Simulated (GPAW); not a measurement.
## Energy-loss spectra of NaF (Villiaumite) at finite momentum

What would EELS show for NaF (Villiaumite) at finite q?

Program: GPAW 26.7.0. Level of theory: DFT, PBE, plane-wave PAW (GPAW data sets), scalar-relativistic, RPA, finite momentum transfer. Results are calculated unless marked as measured.

## (1) Starting point

The structure is cubic, space group Fm-3m (No. 225). The conventional cell has a = 4.640 Å, b = 4.640 Å, c = 4.640 Å, α = 90.00°, β = 90.00°, γ = 90.00°. Na has 6 F at 2.32 Å nearest. Nearest to F lie 6 Na at 2.32 Å. Farther neighbours and most contacts between anions are not listed.

## (2) Ground state

The self-consistent density comes first; it also tells whether there is a gap, which decides the occupations and the need for a Drude term.

This step: DFT, PBE, plane-wave PAW (GPAW data sets), scalar-relativistic, ground state (GPAW 26.7.0).

Contents of gs.py:

```python
from ase import Atoms
from ase.dft.bandgap import bandgap
from gpaw import GPAW, PW, FermiDirac

atoms = Atoms(['Na', 'F'],
              cell=[[0.000000000000, 2.320000000000, 2.320000000000],
                    [2.320000000000, 0.000000000000, 2.320000000000],
                    [2.320000000000, 2.320000000000, 0.000000000000]],
              scaled_positions=[[0.000000000000, 0.000000000000, 0.000000000000],
                                [0.500000000000, 0.500000000000, 0.500000000000]],
              pbc=[True, True, True])
atoms.calc = GPAW(mode=PW(500), xc='PBE', kpts={'size': (8, 8, 8), 'gamma': True},
                  occupations=FermiDirac(0.05), maxiter=150, txt='gs.txt')
print('energy (eV)', atoms.get_potential_energy())
print('Fermi level (eV)', atoms.calc.get_fermi_level())
print('valence electrons', atoms.calc.get_number_of_electrons())
print('gap (eV)', bandgap(atoms.calc, output=None)[0])
print('direct gap (eV)', bandgap(atoms.calc, direct=True, output=None)[0])
atoms.calc.write('gs.gpw')
```

Run with:

```sh
$ OMP_NUM_THREADS=1 python gs.py
```

Numbers of over 12 decimals in the logs are rounded to 6 here.

The log of the run:

```text
__  _  _
 | _ |_)|_||  |
 |__||  | ||/\| - 26.7.0

Versions:
  Python: 3.12.14
  ASE:    3.29.0
  Numpy:  2.5.5
  Scipy:  1.18.1
  Libxc:  7.0.0

Input parameters:
  mode=PW(ecut=500.0),
  kpts=MonkhorstPack(size=(8, 8, 8), gamma=True),
  maxiter=150,
  occupations=Occupations(name='fermi-dirac', width=0.05, fixmagmom=False),
  xc=XC(name='PBE')

Diagonalizing LCAO Hamiltonian
Converting LCAO to pw mode

[...]
|          1 |       -20.670 |     2.000 |
|          2 |       -20.670 |     2.000 |
[...]
|          9 |        25.481 |     0.000 |
|         10 |        25.481 |     0.000 |

Gap: 6.299 eV
Transition (v -> c):
  (s=0, k=0, n=6, [0.00, 0.00, 0.00]) -> (s=0, k=0, n=7, [0.00, 0.00, 0.00])
No difference between direct/indirect transitions

--- standard output ---
energy (eV) -8.411097
Fermi level (eV) 0.147876
valence electrons 14.0
gap (eV) 6.299381
direct gap (eV) 6.299381
[key lines of the parts left out:]
Converged in 9 steps
Free energy:      -8.411097
dipole moment: (-4.317916, -4.317916, -4.317916)  # |e|*Ang
```

Elapsed: 6.7 s, on 1 thread of Arm Neoverse V1, shared host; peak memory 0.13 GiB.

This step gave:

- energy: -8.411 eV
- Fermi energy: 0.1479 eV
- gap on the k-mesh: 6.299 eV
- direct gap on the mesh: 6.299 eV
- electrons: 14

There is a gap, 6.30 eV on this mesh (points off the mesh can give less).

## (3) Bands for the response

At the fixed density, many empty bands are solved on the mesh of the response, since the spectrum sums over them.

This step: DFT, PBE, plane-wave PAW (GPAW data sets), scalar-relativistic, bands at fixed density (GPAW 26.7.0).

Contents of nscf.py:

```python
from ase.dft.bandgap import bandgap
from gpaw import GPAW, FermiDirac

calc = GPAW('gs.gpw').fixed_density(kpts={'size': (13, 13, 13), 'gamma': True}, nbands=28, convergence={'bands': 22},
                                    occupations=FermiDirac(0.001), txt='nscf.txt')
print('gap (eV)', bandgap(calc, output=None)[0])
print('direct gap (eV)', bandgap(calc, direct=True, output=None)[0])
print('top band over the Fermi level (eV)', min(calc.get_eigenvalues(kpt=k)[21] for k in range(len(calc.get_ibz_k_points()))) - calc.get_fermi_level())
calc.write('full.gpw', mode='all')
```

Run with:

```sh
$ OMP_NUM_THREADS=1 python nscf.py
```

The log of the run:

```text
Diagonalizing LCAO Hamiltonian
Converting LCAO to pw mode
convergence criteria:
- Maximum integral of absolute [eigenst]ate change: 4e-08 eV^2 / valence electron
maximum number of iterations: 150

SCF iterations
|iter     |      energy | eigst |  dens |
|iter:   1||             | +3.04 |       |
|iter:   2||             | +1.24 |       |
|iter:   3||             | -1.24 |       |
|iter:   4||             | -2.93 |       |
|iter:   5||             | -4.86 |       |
|iter:   6||             | -6.34 |       |
|iter:   7||             | -7.38 |       |
|iter:   8||             | -8.24c|       |
SCF steps: 8
  __  _  _
 | _ |_)|_||  |
 |__||  | ||/\| - 26.7.0

Versions:
  Python: 3.12.14
  ASE:    3.29.0
  Numpy:  2.5.5
  Scipy:  1.18.1
  Libxc:  7.0.0

Input parameters:
  mode=PW(ecut=500.0),
  convergence={'bands': 22},
  gpts=array([18, 18, 18]),
  kpts=MonkhorstPack(size=(13, 13, 13), gamma=True),
  maxiter=150,
  nbands=28,
  occupations=Occupations(name='fermi-dirac', width=0.001, fixmagmom=False),
  parallel={},
  xc=XC(name='PBE')

--- standard output ---
gap (eV) 6.299381
direct gap (eV) 6.299381
top band over the Fermi level (eV) 37.874385
```

It took 29 s on 1 thread; peak memory 0.16 GiB.

## (4) Loss at finite momentum

At finite momentum transfer the loss function −Im 1/ε shows plasmons and single-particle transitions.

This step: DFT, PBE, plane-wave PAW (GPAW data sets), scalar-relativistic, RPA, finite momentum transfer (GPAW 26.7.0).

Contents of eels.py:

```python
import numpy as np
from gpaw.response.df import DielectricFunction

df = DielectricFunction('full.gpw', frequencies={'type': 'nonlinear', 'domega0': 0.03, 'omega2': 8},
                        ecut=60,
                        eta=0.2,
                        nbands=22,
                        txt='df.txt')
for i, q_c in enumerate([[0.0769230769, 0.0000000000, 0.0000000000], [0.2307692308, 0.0000000000, 0.0000000000], [0.4615384615, 0.0000000000, 0.0000000000]]):
    df.get_eels_spectrum(xc='RPA', q_c=np.array(q_c), filename=f'eels_{i}.csv')
```

Run with:

```sh
$ OMP_NUM_THREADS=1 python eels.py
```

The log of the run:

```text
Using integrator: PointIntegrator
NonLinearFrequencyDescriptor(from 0.000 to 68.379 eV, 503 points)
Nonperiodic BCs:  [False False False]
Using integrator: PointIntegrator
NonLinearFrequencyDescriptor(from 0.000 to 68.379 eV, 503 points)
Nonperiodic BCs:  [False False False]

Calculating chi0 body with:
    Ground state adapter containing:
    Number of spins: 1
    Number of kpoints: 2197
    Number of irreducible kpoints: 84
    Number of completely occupied states: 7
    Number of partially occupied states: 7

    Linear response parametrization:
    q_c: [0.0769230769, 0.0, 0.0]
    Number of frequency points: 503
    Planewave cutoff: 60.0
    Number of bands: 22
    Number of planewaves: 24
    Broadening (eta): 0.2

Integrating chi0 body.

Symmetries of q_c:
    Direct symmetries (Uq -> q): 6
    Indirect symmetries (TUq -> q): 0
In total 6 allowed symmetries.

455 groups of equivalent kpoints. 79.289941% reduction.

Integral kind: spectral function
```

The job ended after 29 s (1 thread; peak memory 0.21 GiB).

This step gave:

| Quantity | Value |
| --- | --- |
| centre of weight of the strongest loss peak in the window | 21.56 eV |

The loss function −Im 1/ε(q,E) has structure finer than the step of the table below, so its rows give means over 1 eV, whole bins alone (the curve runs from 0 to 29.9 eV). Peaks (eV: height): q = 0.18 Å⁻¹ 11.6: 0.301, 15.0: 0.501, 21.0: 0.792; q = 0.54 Å⁻¹ 11.6: 0.271, 14.9: 0.440, 21.0: 0.660; q = 1.08 Å⁻¹ 14.0: 0.313, 21.6: 0.491.

The momentum lies along (-0.58, 0.58, 0.58). The loss function −Im 1/ε(q,E) by energy loss; means over each step:

```csv
energy loss (eV),q = 0.18 Å⁻¹,q = 0.54 Å⁻¹,q = 1.08 Å⁻¹
1,6.4e-4,5.5e-4,3.6e-4
2,0.00134,0.00114,7.4e-4
3,0.00223,0.00187,0.00117
4,0.00351,0.00286,0.00172
5,0.00596,0.00452,0.00249
6,0.0181,0.00890,0.00378
7,0.0823,0.0455,0.00764
8,0.133,0.110,0.0318
9,0.165,0.149,0.0805
10,0.193,0.175,0.119
11,0.245,0.213,0.149
12,0.276,0.256,0.175
13,0.206,0.204,0.193
14,0.342,0.348,0.289
15,0.478,0.422,0.281
16,0.414,0.367,0.272
17,0.393,0.341,0.237
18,0.346,0.316,0.220
19,0.334,0.311,0.237
20,0.458,0.405,0.308
21,0.710,0.622,0.429
22,0.540,0.544,0.454
23,0.443,0.430,0.387
24,0.440,0.412,0.342
25,0.390,0.372,0.314
26,0.311,0.309,0.276
27,0.263,0.256,0.228
28,0.249,0.247,0.227
29,0.277,0.280,0.264
```

## (5) Summary of results

```yaml
centre_of_weight_of_the_strongest_loss_peak_in_the_window: 21.6 eV
```

In words: At q = 0.18 Å⁻¹ the loss function has distinct maxima near 14.9 eV, 20.9 eV, 24.2 eV and 26.0 eV. Heights and fine structure depend on the k-mesh and the broadening typed. The window ends at 30 eV, and stronger loss can lie above it. Excitons are missing, and the PBE gap sets the onset of loss too low as a rule.

[Machine, clock and banner lines and Python warnings are left out of the logs.]

[Logs are printed without paths, hosts, clocks, repeated set-up lines and the standing remarks that a program may print on its own settings, such as how far it seeks lower states.]

[Hosts, paths, dates, database ids (printed as entryN), source tags and the programs' standing remarks are cut or masked in the printed files.]
